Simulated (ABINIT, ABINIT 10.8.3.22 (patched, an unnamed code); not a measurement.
# CsBH4 (F-43m): G0W0 with ABINIT, start to end

How does a plane-wave GW calculation on CsBH4 (F-43m) run from the first input to the gap?

Method: LDA and many-body steps on it, plane waves, in ABINIT 10.8.3.22 (patched build).

### Step 1. The starting structure

It takes space group F-43m (No. 216, cubic). The conventional cell has a = 7.332 Å, b = 7.332 Å, c = 7.332 Å, α = 90.00°, β = 90.00°, γ = 90.00°. Cs has 12 H at 3.12 Å and 6 B at 3.67 Å nearest. B has 4 H at 1.23 Å and 6 Cs at 3.67 Å nearest. Nearest to H lie 1 B at 1.23 Å and 3 H at 2.00 Å and 3 Cs at 3.12 Å. Farther neighbours are not listed.

The cell and positions are those that the Materials Project relaxed with its own functionals (PBE, PBE+U or r2SCAN), kept fixed. Spin-orbit coupling is left out unless a step names it.

### Step 2. Ground state

This step: ABINIT 10.8.3.22 (patched build); DFT, LDA, plane waves, norm-conserving pseudopotentials.

The ground-state density comes first.

The input, run.abi:

```
acell 3*1.0 Angstrom
rprim 
  0.000000000000 3.665985860000 3.665985860000
  3.665985860000 0.000000000000 3.665985860000
  3.665985860000 3.665985860000 0.000000000000
ntypat 3
znucl 55 5 1
natom 6
typat 1 2 3 3 3 3
xred 
  0.000000000000 0.000000000000 0.000000000000
  0.500000000000 0.500000000000 0.500000000000
  0.596621622500 0.596621622500 0.596621622500
  0.210135132500 0.596621622500 0.596621622500
  0.596621622500 0.596621622500 0.210135132500
  0.596621622500 0.210135132500 0.596621622500
pp_dirpath "pseudos"
pseudos "Cs.upf, B.upf, H.upf"
ecut 34
ngkpt 6 6 6
nshiftk 1
shiftk 0 0 0
kptopt 1
chksymbreak 0
nband 15
occopt 1
tolvrs 1e-10
nstep 60
prtwf 0
optforces 0
optstress 0
indata_prefix "in"
outdata_prefix "out"
tmpdata_prefix "tmp"
```

Launch:

```
abinit run.abi > log
```

Numbers of over 12 decimals in the logs are rounded to 6 here.

The program printed:

```text
.Version 10.8.3.22 of ABINIT. v10.8.2 released Aug 2026.

 Symmetries : space group F-4 3 m (#216); Bravais cF (face-center cubic)
================================================================================
 Values of the parameters that define the memory need of the present run
     intxc =       0    ionmov =       0      iscf =       7    lmnmax =       8
     lnmax =       8     mgfft =      54  mpssoang =       4    mqgrid =    3001
     natom =       6  nloc_mem =       1    nspden =       1   nspinor =       1
    nsppol =       1      nsym =      24    n1xccc =    2501    ntypat =       3
    occopt =       1   xclevel =       1
-    mband =          15        mffmem =           1         mkmem =          16
       mpw =        6315          nfft =      157464          nkpt =          16
================================================================================
  Rough estimation (10% accuracy) of disk space for files :
================================================================================

--------------------------------------------------------------------------------
------------- Echo of variables that govern the present computation ------------
--------------------------------------------------------------------------------
 -outvars: echo values of preprocessed input variables --------
            acell      1.8897261259E+00  1.8897261259E+00  1.8897261259E+00 Bohr

      chksymbreak           0
             ecut      3.40000000E+01 Hartree
-          fftalg         112

              ixc       -1012
              kpt      0.00000000E+00  0.00000000E+00  0.00000000E+00
                       1.66666667E-01  0.00000000E+00  0.00000000E+00
                       3.33333333E-01  0.00000000E+00  0.00000000E+00
                       5.00000000E-01  0.00000000E+00  0.00000000E+00
                       1.66666667E-01  1.66666667E-01  0.00000000E+00
                       3.33333333E-01  1.66666667E-01  0.00000000E+00
                       5.00000000E-01  1.66666667E-01  0.00000000E+00
                      -3.33333333E-01  1.66666667E-01  0.00000000E+00
                      -1.66666667E-01  1.66666667E-01  0.00000000E+00
   [... 5 further rows ...]
                      -3.33333333E-01  3.33333333E-01  1.66666667E-01
                      -3.33333333E-01  5.00000000E-01  1.66666667E-01
         kptrlatt        6    0    0      0    6    0      0    0    6
          kptrlen      5.87835623E+01
P           mkmem          16
            natom           6
            nband          15
            ngfft          54      54      54
             nkpt          16
            nstep          60
             nsym          24
           ntypat           3
              occ      2.000000  2.000000  2.000000  2.000000  2.000000  2.000000
                       2.000000  2.000000  0.000000  0.000000  0.000000  0.000000
[...]
optforces           0
        optstress           0
            prtwf           0
            rprim      0.0000000000E+00  3.6659858600E+00  3.6659858600E+00
[...]
spgroup         216

           tolvrs      1.00000000E-10

             xred      0.0000000000E+00  0.0000000000E+00  0.0000000000E+00
[...]
znucl       55.00000    5.00000    1.00000

================================================================================

 chkinp: Checking input parameters for consistency.

================================================================================
== DATASET  1 ==================================================================
-   mpi_nproc: 1, omp_nthreads: -1 (-1 if OMP is not activated)

--- !DatasetInfo
iteration_state: {dtset: 1, }
dimensions: {natom: 6, nkpt: 16, mband: 15, nsppol: 1, nspinor: 1, nspden: 1, mpw: 6315, }
cutoff_energies: {ecut:  34.0, pawecutdg:  -1.0, }
electrons: {nelect:   1.60000000E+01, charge:   0.00000000E+00, occopt:   1.00000000E+00, tsmear:   1.00000000E-02, }

 Real(R)+Recip(G) space primitive vectors, cartesian coordinates (Bohr,Bohr^-1):
 R(1)=  0.0000000  6.9277093  6.9277093  G(1)= -0.0721739  0.0721739  0.0721739
 R(2)=  6.9277093  0.0000000  6.9277093  G(2)=  0.0721739 -0.0721739  0.0721739
 R(3)=  6.9277093  6.9277093  0.0000000  G(3)=  0.0721739  0.0721739 -0.0721739
 Unit cell volume ucvol=  6.6496526E+02 bohr^3
 Angles (23,13,12)=  6.00000000E+01  6.00000000E+01  6.00000000E+01 degrees

 getcut: wavevector=  0.0000  0.0000  0.0000  ngfft=  54  54  54
         ecut(hartree)=     34.000   => boxcut(ratio)=   2.10055

--- Pseudopotential description ------------------------------------------------
- Cs Generated using ONCVPSP code by D. R. Hamann
- 55.00000   9.00000  201201                  znucl, zion, pspdat
12 -1012 3 -1 2328                            pspcod,pspxc,lmax,lloc,mmax
     nproj     2     2     2     2
  pspatm : epsatm=   21.68725381
         --- l  ekb(1:nproj) -->
[...]
pspatm: atomic psp has been read  and splines computed

- B Generated using ONCVPSP code by D. R. Hamann
-  5.00000   3.00000  180309                  znucl, zion, pspdat
12 -1012 1 -1 1498                            pspcod,pspxc,lmax,lloc,mmax
     nproj     2     2     0     0
  pspatm : epsatm=    3.19369156
         --- l  ekb(1:nproj) -->
[...]
pspatm: atomic psp has been read  and splines computed

- H Generated using ONCVPSP code by D. R. Hamann
-  1.00000   1.00000  180309                  znucl, zion, pspdat
12 -1012 1 -1 1180                            pspcod,pspxc,lmax,lloc,mmax
     nproj     2     1     0     0
  pspatm : epsatm=    0.35439867
         --- l  ekb(1:nproj) -->
[...]
1   -0.275071
 pspatm: atomic psp has been read  and splines computed

   4.20776641E+02                                ecore*ucvol(ha*bohr**3)
--------------------------------------------------------------------------------

_setup2: Arith. and geom. avg. npw (full set) are    6294.690    6294.675

================================================================================

--- !BeginCycle
iteration_state: {dtset: 1, }
solver: {iscf: 7, nstep: 60, nline: 4, wfoptalg: 0, }
tolerances: {tolvrs: 1.00E-10, }

     iter   Etot(hartree)      deltaE(h)  residm     vres2
 ETOT  1  -28.609220240205    -2.861E+01 2.614E-02 2.042E+03
 ETOT  2  -28.766255945316    -1.570E-01 2.249E-02 5.237E+01
 ETOT  3  -28.772993362620    -6.737E-03 1.209E-03 2.290E+01
 ETOT  4  -28.774452862985    -1.460E-03 1.179E-03 1.677E-01
 ETOT  5  -28.774463527331    -1.066E-05 4.108E-04 2.440E-02
 ETOT  6  -28.774464174025    -6.467E-07 3.579E-04 4.599E-03
 ETOT  7  -28.774464457313    -2.833E-07 1.730E-04 2.196E-04
 ETOT  8  -28.774464488284    -3.097E-08 1.692E-04 4.476E-06
 ETOT  9  -28.774464490208    -1.924E-09 5.917E-05 9.873E-08
 ETOT 10  -28.774464490345    -1.371E-10 6.905E-05 1.108E-07
 ETOT 11  -28.774464490375    -2.966E-11 2.489E-05 2.131E-08
 ETOT 12  -28.774464490379    -3.809E-12 3.095E-05 1.115E-10
 ETOT 13  -28.774464490380    -1.148E-12 7.964E-06 4.672E-11

 At SCF step   13       vres2   =  4.67E-11 < tolvrs=  1.00E-10 =>converged.

--- !ResultsGS
iteration_state: {dtset: 1, }
comment   : Summary of ground state results
lattice_vectors:
- [  0.0000000,   6.9277093,   6.9277093, ]
- [  6.9277093,   0.0000000,   6.9277093, ]
- [  6.9277093,   6.9277093,   0.0000000, ]
lattice_lengths: [   9.79726,    9.79726,    9.79726, ]
lattice_angles: [ 60.000,  60.000,  60.000, ] # degrees, (23, 13, 12)
lattice_volume:   6.6496526E+02
convergence: {deltae: -1.148E-12, res2:  4.672E-11, residm:  7.964E-06, diffor:  0.000E+00, }
etotal    :  -2.87744645E+01
entropy   :   0.00000000E+00
fermie    :  -7.04169207E-02
cartesian_stress_tensor: null
pressure_GPa: null
xred      :
- [  0.0000E+00,   0.0000E+00,   0.0000E+00, Cs]
- [  5.0000E-01,   5.0000E-01,   5.0000E-01,  B]
- [  5.9662E-01,   5.9662E-01,   5.9662E-01,  H]
- [  2.1014E-01,   5.9662E-01,   5.9662E-01,  H]
- [  5.9662E-01,   5.9662E-01,   2.1014E-01,  H]
- [  5.9662E-01,   2.1014E-01,   5.9662E-01,  H]
cartesian_forces: null
force_length_stats: {min: null, max: null, mean: null, }

 Integrated electronic density in atomic spheres:
 ------------------------------------------------
 Atom  Sphere_radius  Integrated_density
[...]
================================================================================

 ----iterations are completed or convergence reached----

 Mean square residual over all n,k,spin=   87.612E-09; max=  79.644E-07
 reduced coordinates (array xred) for    6 atoms
[...]
0.500000000000      0.500000000000      0.500000000000
       0.596621622500      0.596621622500      0.596621622500
       0.210135132500      0.596621622500      0.596621622500
       0.596621622500      0.596621622500      0.210135132500
       0.596621622500      0.210135132500      0.596621622500
 rms dE/dt=  0.0000E+00; max dE/dt=  0.0000E+00; dE/dt below (all hartree)
    1       0.000000000000      0.000000000000      0.000000000000
    2       0.000000000000      0.000000000000      0.000000000000
    3       0.000000000000      0.000000000000      0.000000000000
    4       0.000000000000      0.000000000000      0.000000000000
    5       0.000000000000      0.000000000000      0.000000000000
    6       0.000000000000      0.000000000000      0.000000000000

 cartesian coordinates (angstrom) at end:
    1      0.000000     0.000000     0.000000
    2      3.665986     3.665986     3.665986
    3      4.374413     4.374413     4.374413
    4      4.374413     2.957559     2.957559
    5      2.957559     2.957559     4.374413
    6      2.957559     4.374413     2.957559
 length scales=  1.889726125908  1.889726125908  1.889726125908 bohr
              =  1.000000000000  1.000000000000  1.000000000000 angstroms
 prteigrs : about to open file out_EIG
 Fermi (or HOMO) energy (hartree) =  -0.07042   Average Vxc (hartree)=  -0.28010
 Eigenvalues (hartree) for nkpt=  16  k points:
 kpt#   1, nband= 15, wtk=  0.00463, kpt=  0.0000  0.0000  0.0000 (reduced coord)
  -0.75550   -0.26885   -0.26641   -0.26641   -0.26641   -0.07138   -0.07138   -0.07138
   0.13815    0.17559    0.17559    0.17559    0.22152    0.22152    0.27265
 prteigrs : prtvol=0 or 1, do not print more k-points.

--- !EnergyTerms
iteration_state     : {dtset: 1, }
comment             : Components of total free energy in Hartree
kinetic             :  9.43980549959955E+00
hartree             :  4.96165296798386E+00
xc                  : -9.45782627656067E+00
Ewald energy        : -1.87394809583916E+01
psp_core            :  6.32779888580177E-01
local_psp           : -1.86258035853322E+01
non_local_psp       :  3.01440797374076E+00
total_energy        : -2.87744644903800E+01
total_energy_eV     : -7.82993067268996E+02
band_energy         : -4.13567205246430E+00

== END DATASET(S) ==============================================================
================================================================================

 -outvars: echo values of variables after computation  --------
           etotal     -2.8774464490E+01
            nband          15
             nkpt          16
          spgroup         216
 [... the other variables as echoed above ...]

 Calculation completed.
```

Elapsed: 59 s, on 1 MPI rank of Arm Neoverse V2, shared host; peak memory 0.11 GiB.

Numbers from this step:

* total energy: -782.9931 eV
* gap: 5.297 eV
* k of the valence top: 0.5, 0.5, 0
* k of the conduction bottom: 0.5, 0.5, 0
* least direct gap: 5.297 eV

The gap is direct, at (0.500, 0.500, 0.000).

(Part 1 of 3 ends here.)

[Paths, hosts, dates, memory and timing lines, banners, echoed tables and standing remarks are left out of the program output.]

[Logs are printed without paths, hosts, clocks, repeated set-up lines and the standing remarks that a program may print on its own settings, such as how far it seeks lower states.]

[Runs of the session that timed out or met a known fault of the program may be left out.]

[Hosts, paths, dates, database ids (printed as entryN), source tags and the programs' standing remarks are cut or masked in the printed files.]

[G0W0 gaps are taken among the corrected bands and points alone; a level outside them can change the order at an edge.]

[Where the unnamed code stands beside ABINIT at settings called matched, ABINIT's density can come from a denser mesh and the files from another edition; pairs whose starting gaps differed by over 0.03 eV were left out, so agreement reads better than it is.]
